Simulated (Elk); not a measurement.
**Which kernel shows the exciton? All-electron spectra of MgO (Periclase)**

Wanted: ε₂ and ε(0) of MgO (Periclase) at five levels, with cost.

Program: Elk 11.2.3 (patched build). Level of theory: PBE with a scissors shift, linear response and BSE, all-electron APW+lo. Results are calculated unless marked as measured.

Most raw output is cut from this account.

The database entry behind the starting cell differs from later determinations by our own check (about 0.1 % long), so it need not match the best structure at ambient conditions.

**1. Starting point**

The structure is cubic, space group Fm-3m (No. 225). Conventional cell: a = 4.217 Å, b = 4.217 Å, c = 4.217 Å, α = 90.00°, β = 90.00°, γ = 90.00°. Nearest to Mg lie 6 O at 2.11 Å. O has 6 Mg at 2.11 Å nearest. Farther neighbours and most contacts between anions are not listed.

Structure file:

```cif
data_structure
_symmetry_space_group_name_H-M 'Fm-3m'
_symmetry_Int_Tables_number 225
_cell_length_a 4.2170
_cell_length_b 4.2170
_cell_length_c 4.2170
_cell_angle_alpha 90.000
_cell_angle_beta 90.000
_cell_angle_gamma 90.000
_cell_volume 74.99
loop_
_atom_site_label
_atom_site_type_symbol
_atom_site_symmetry_multiplicity
_atom_site_Wyckoff_symbol
_atom_site_fract_x
_atom_site_fract_y
_atom_site_fract_z
_atom_site_occupancy
Mg1 Mg 4 a 0.00000 0.00000 0.00000 1
O1 O 4 b 0.50000 0.00000 0.00000 1
```

The cell and positions come from the Crystallography Open Database and are kept as given unless a step says otherwise.

**2. Ground state**

Contents of elk.in:

```
tasks
  0

xctype
  20

rgkmax
  8.5

gmaxvr
  18.0

lmaxapw
  10

lmaxo
  8

nxlo
  2

lorbcnd
  .true.

autolinengy
  .true.

tshift
  .false.

ngridk
  8 8 8

swidth
  0.0005

maxscl
  80

sppath
  './'

avec
  -0.0000000000 3.9844875338 3.9844875338
  3.9844875338 0.0000000000 3.9844875338
  3.9844875338 3.9844875338 0.0000000000

atoms
  2
  'Mg.in'
  1
  0.0000000000 0.0000000000 0.0000000000
  'O.in'
  1
  0.5000000000 0.5000000000 0.5000000000
```

Launch:

```sh
$ OMP_NUM_THREADS=8 elk > log
```

The job ended after 6.1 s (8 threads of Arm Neoverse V1, shared host; peak memory 0.13 GiB).

Gap 4.70 eV, least direct gap 4.70 eV on this mesh.

**3. TB09 potential**

The TB09 potential is fitted to give wider gaps than a GGA at the cost of a density functional; the difference of the two least direct gaps sets the scissors shift.

Edit elk.in of step 2 so:

```diff
@@ -4,3 +4,3 @@
 xctype
-  20
+  100 208 12
 
@@ -18,9 +18,3 @@
 
-nxlo
-  2
-
 lorbcnd
-  .true.
-
-autolinengy
   .true.
@@ -37,3 +31,12 @@
 maxscl
-  80
+  35
+
+mixtype
+  3
+
+epspot
+  1.e-5
+
+epsengy
+  1.0
```

Launch:

```sh
$ OMP_NUM_THREADS=8 elk > log
```

Wall time 21 s (8 threads); peak memory 0.16 GiB.

Gap 7.03 eV, least direct gap 7.03 eV on this mesh. The potential's own target was not met, but the gap had settled. The shift taken is 2.332 eV.

**4. Shifted mesh for spectra**

Spectra converge faster on a mesh shifted off the symmetry points, so the states are solved again there.

Edit elk.in of step 3 so:

```diff
@@ -4,3 +4,3 @@
 xctype
-  100 208 12
+  20
 
@@ -18,3 +18,9 @@
 
+nxlo
+  2
+
 lorbcnd
+  .true.
+
+autolinengy
   .true.
@@ -25,3 +31,3 @@
 ngridk
-  8 8 8
+  4 4 4
 
@@ -31,12 +37,9 @@
 maxscl
-  35
+  80
 
-mixtype
-  3
+vkloff
+  0.05 0.15 0.25
 
-epspot
-  1.e-5
-
-epsengy
-  1.0
+nempty
+  10
```

Launch:

```sh
$ OMP_NUM_THREADS=8 elk > log
```

The job ended after 9.6 s (8 threads; peak memory 0.14 GiB; 56 s of CPU time).

Gap 4.93 eV, least direct gap 4.93 eV on this mesh.

**5. Independent particles**

The simplest spectrum: a sum over transitions, no local fields.

Edit elk.in of step 4 so:

```diff
@@ -1,3 +1,4 @@
 tasks
-  0
+  120
+  121
 
@@ -33,8 +34,2 @@
 
-swidth
-  0.0005
-
-maxscl
-  80
-
 vkloff
@@ -44,2 +39,20 @@
   10
+
+swidth
+  0.00551
+
+scissor
+  0.08568
+
+gmaxrf
+  2.5
+
+wplot
+  320 100 0
+  0.0 0.5891
+
+optcomp
+  1 1
+  2 2
+  3 3
```

Launch:

```sh
$ OMP_NUM_THREADS=8 elk > log
```

It took 0.88 s on 8 threads; peak memory 0.09 GiB; 3.1 s of CPU time.

ε(0) = 2.93, tallest peak 7.42 at 13.02 eV.

**6. RPA with local fields**

Local fields come in through the Hartree kernel.

Edit elk.in of step 5 so:

```diff
@@ -1,4 +1,3 @@
 tasks
-  120
-  121
+  320
 
@@ -47,3 +46,3 @@
 gmaxrf
-  2.5
+  1.5
 
@@ -57,2 +56,5 @@
   3 3
+
+fxctype
+  1
```

Launch:

```sh
$ OMP_NUM_THREADS=8 elk > log
```

It took 1.4 s on 8 threads; peak memory 0.1 GiB.

ε(0) = 2.84, tallest peak 6.78 at 13.07 eV.

**7. Bootstrap kernel**

The bootstrap kernel is long-ranged and tied to the screening, and can bind an exciton.

Edit elk.in of step 6 so:

```diff
@@ -58,3 +58,3 @@
 fxctype
-  1
+  210
```

Launch:

```sh
$ OMP_NUM_THREADS=8 elk > log
```

The job ended after 1.4 s (8 threads; peak memory 0.1 GiB).

ε(0) = 3.49, tallest peak 8.19 at 9.17 eV.

**8. Adiabatic LDA kernel**

A local kernel lacks the 1/q² term that binds excitons in a solid.

Edit elk.in of step 7 so:

```diff
@@ -58,3 +58,3 @@
 fxctype
-  210
+  3
```

Launch:

```sh
$ OMP_NUM_THREADS=8 elk > log
```

The job ended after 1.9 s (8 threads; peak memory 0.1 GiB; 8.3 s of CPU time).

ε(0) = 2.87, tallest peak 6.98 at 13.07 eV.

**9. Inverse dielectric matrix**

The static inverse dielectric matrix screens the electron-hole attraction in the next steps.

Edit elk.in of step 8 so:

```diff
@@ -1,3 +1,3 @@
 tasks
-  320
+  180
 
@@ -46,3 +46,3 @@
 gmaxrf
-  1.5
+  2.5
 
@@ -56,5 +56,2 @@
   3 3
-
-fxctype
-  3
```

Launch:

```sh
$ OMP_NUM_THREADS=8 elk > log
```

The job ended after 10 s (8 threads; peak memory 0.11 GiB).

**10. BSE**

Light makes an electron and a hole together. The Bethe-Salpeter equation adds their screened attraction and their exchange, in a window of bands around the gap.

Edit elk.in of step 9 so:

```diff
@@ -1,3 +1,5 @@
 tasks
-  180
+  185
+  186
+  187
 
@@ -57,2 +59,8 @@
 
+nvbse
+  3
+
+ncbse
+  3
+
 sppath
```

Launch:

```sh
$ OMP_NUM_THREADS=8 elk > log
```

It took 12 s on 8 threads; peak memory 0.12 GiB; 95 s of CPU time.

ε(0) = 3.07, tallest peak 8.28 at 7.91 eV; lowest state 6.029 eV.

The ε₂, BSE has structure finer than the step of the table below, so its rows give means over 0.5 eV, whole bins alone (the curve runs from 0 to 16.0 eV). Peaks (eV: height): 6.06: 5.56, 7.91: 8.28, 8.72: 5.26, 9.72: 4.76, 11.32: 7.91, 15.13: 3.12.

Broadening 0.15 eV; scissors 2.33 eV from TB09; shifted mesh; transition window only; mean of xx, yy and zz. Limits: finite bands, cutoff and mesh; coarse k mesh; exciton not shown settled in the k mesh. Table of ε₂, BSE by photon energy; means over each step:

| photon energy (eV) | ε₂, BSE |
| --- | --- |
| 0.5 | 0.00395 |
| 1.0 | 0.00811 |
| 1.5 | 0.0127 |
| 2.0 | 0.0181 |
| 2.5 | 0.0247 |
| 3.0 | 0.0334 |
| 3.5 | 0.0458 |
| 4.0 | 0.0651 |
| 4.5 | 0.100 |
| 5.0 | 0.186 |
| 5.5 | 0.583 |
| 6.0 | 3.81 |
| 6.5 | 1.38 |
| 7.0 | 0.565 |
| 7.5 | 1.65 |
| 8.0 | 6.51 |
| 8.5 | 4.86 |
| 9.0 | 3.09 |
| 9.5 | 2.91 |
| 10.0 | 2.79 |
| 10.5 | 2.40 |
| 11.0 | 4.60 |
| 11.5 | 5.77 |
| 12.0 | 2.37 |
| 12.5 | 1.57 |
| 13.0 | 1.94 |
| 13.5 | 1.78 |
| 14.0 | 1.76 |
| 14.5 | 2.10 |
| 15.0 | 2.78 |
| 15.5 | 2.42 |

**11. BSE, triplet (no exchange term)**

Edit elk.in of step 10 so:

```diff
@@ -65,2 +65,5 @@
 
+hxbse
+  .false.
+
 sppath
```

Launch:

```sh
$ OMP_NUM_THREADS=8 elk > log
```

The job ended after 8.1 s (8 threads; peak memory 0.11 GiB; 59 s of CPU time).

The lowest triplet lies at 5.948 eV; without spin-orbit coupling triplets are dark, so no spectrum is read.

**12. BSE, no direct term**

Edit elk.in of step 11 so:

```diff
@@ -65,3 +65,3 @@
 
-hxbse
+hdbse
   .false.
```

Launch:

```sh
$ OMP_NUM_THREADS=8 elk > log
```

Elapsed: 4.8 s, on 8 threads; peak memory 0.12 GiB.

ε(0) = 2.55, tallest peak 7.54 at 13.33 eV; lowest state 7.292 eV.

**13. BSE, fewer transitions**

Edit elk.in of step 12 so:

```diff
@@ -60,9 +60,6 @@
 nvbse
-  3
+  2
 
 ncbse
-  3
-
-hdbse
-  .false.
+  2
```

Launch:

```sh
$ OMP_NUM_THREADS=8 elk > log
```

Elapsed: 9 s, on 8 threads; peak memory 0.11 GiB; 71 s of CPU time.

ε(0) = 2.56, tallest peak 8.28 at 7.97 eV; lowest state 6.042 eV.

**14. BSE, beyond Tamm-Dancoff**

Edit elk.in of step 13 so:

```diff
@@ -60,6 +60,9 @@
 nvbse
-  2
+  3
 
 ncbse
-  2
+  3
+
+bsefull
+  .true.
```

Launch:

```sh
$ OMP_NUM_THREADS=8 elk > log
```

Run time: 24 s. Hardware: 8 threads; peak memory 0.15 GiB; 2.3 min of CPU time.

ε(0) = 3.07, tallest peak 8.30 at 7.91 eV; lowest state 6.028 eV.

**15. The spectra together**

All on the shifted 4×4×4 mesh, broadened by 0.15 eV. Times are wall times on 8 threads of Arm Neoverse V1, shared host, good to a factor of about two. BSE times leave out the screening step.

| level | ε(0) | tallest peak (eV) | height | lowest state (eV) | binding (eV) | time |
| --- | --- | --- | --- | --- | --- | --- |
| independent particles | 2.93 | 13.02 | 7.42 | - | - | 0.88 s |
| RPA with local fields | 2.84 | 13.07 | 6.78 | - | - | 1.4 s |
| bootstrap kernel | 3.49 | 9.17 | 8.19 | - | - | 1.4 s |
| adiabatic LDA kernel | 2.87 | 13.07 | 6.98 | - | - | 1.9 s |
| BSE | 3.07 | 7.91 | 8.28 | 6.029 | 1.236 | 12 s |
| BSE, triplet (no exchange term) | - | - | - | 5.948 | 1.318 | 8.1 s |
| BSE, no direct term | 2.55 | 13.33 | 7.54 | 7.292 | -0.026 | 4.8 s |
| BSE, fewer transitions | 2.56 | 7.97 | 8.28 | 6.042 | 1.224 | 9 s |
| BSE, beyond Tamm-Dancoff | 3.07 | 7.91 | 8.30 | 6.028 | 1.238 | 24 s |

**16. Outcome**

| Item | Value |
| --- | --- |
| PBE gap | 4.70 eV |
| TB09 gap | 7.03 eV (loop not fully converged; the shift rests on it) |
| lowest exciton, BSE | 6.03 eV (not settled in the k mesh) |
| kernel nearest to BSE | bootstrap kernel |

In words: Judged by the weight under ε₂ up to 1 eV above the direct gap, bootstrap kernel comes nearest to BSE (51 % of it); the others hold 21 % (RPA with local fields), 21 % (adiabatic LDA kernel) and 21 % (independent particles). BSE puts the lowest exciton at 6.03 eV, 1.24 eV under the least direct gap on this mesh; one mesh cell's Coulomb term is 1.36 eV, so the binding is not shown settled. Local fields lower ε(0) from 2.93 to 2.84. BSE gives 3.07 from its narrow window of bands, against 2.55 without the direct term. No kernel puts its tallest peak under the direct gap; smaller peaks under it are not judged by this test. The variant «triplet (no exchange term)» moves the lowest state by −0.081 eV. The variant «no direct term» moves the lowest state by +1.262 eV. The variant «fewer transitions» moves the lowest state by +0.013 eV. The variant «beyond Tamm-Dancoff» moves the lowest state by −0.001 eV. The mesh is coarse, so peak shapes are jagged and only trends between levels carry over. The shifted mesh breaks the symmetry, so axes that should agree can differ.

[Paths, hosts, dates, memory and timing lines, banners, echoed tables and standing remarks are left out of the program output.]

[Logs are printed without paths, hosts, clocks, repeated set-up lines and the standing remarks that a program may print on its own settings, such as how far it seeks lower states.]

[Runs of the session that timed out or met a known fault of the program may be left out.]

[Hosts, paths, dates, database ids (printed as entryN), source tags and the programs' standing remarks are cut or masked in the printed files.]
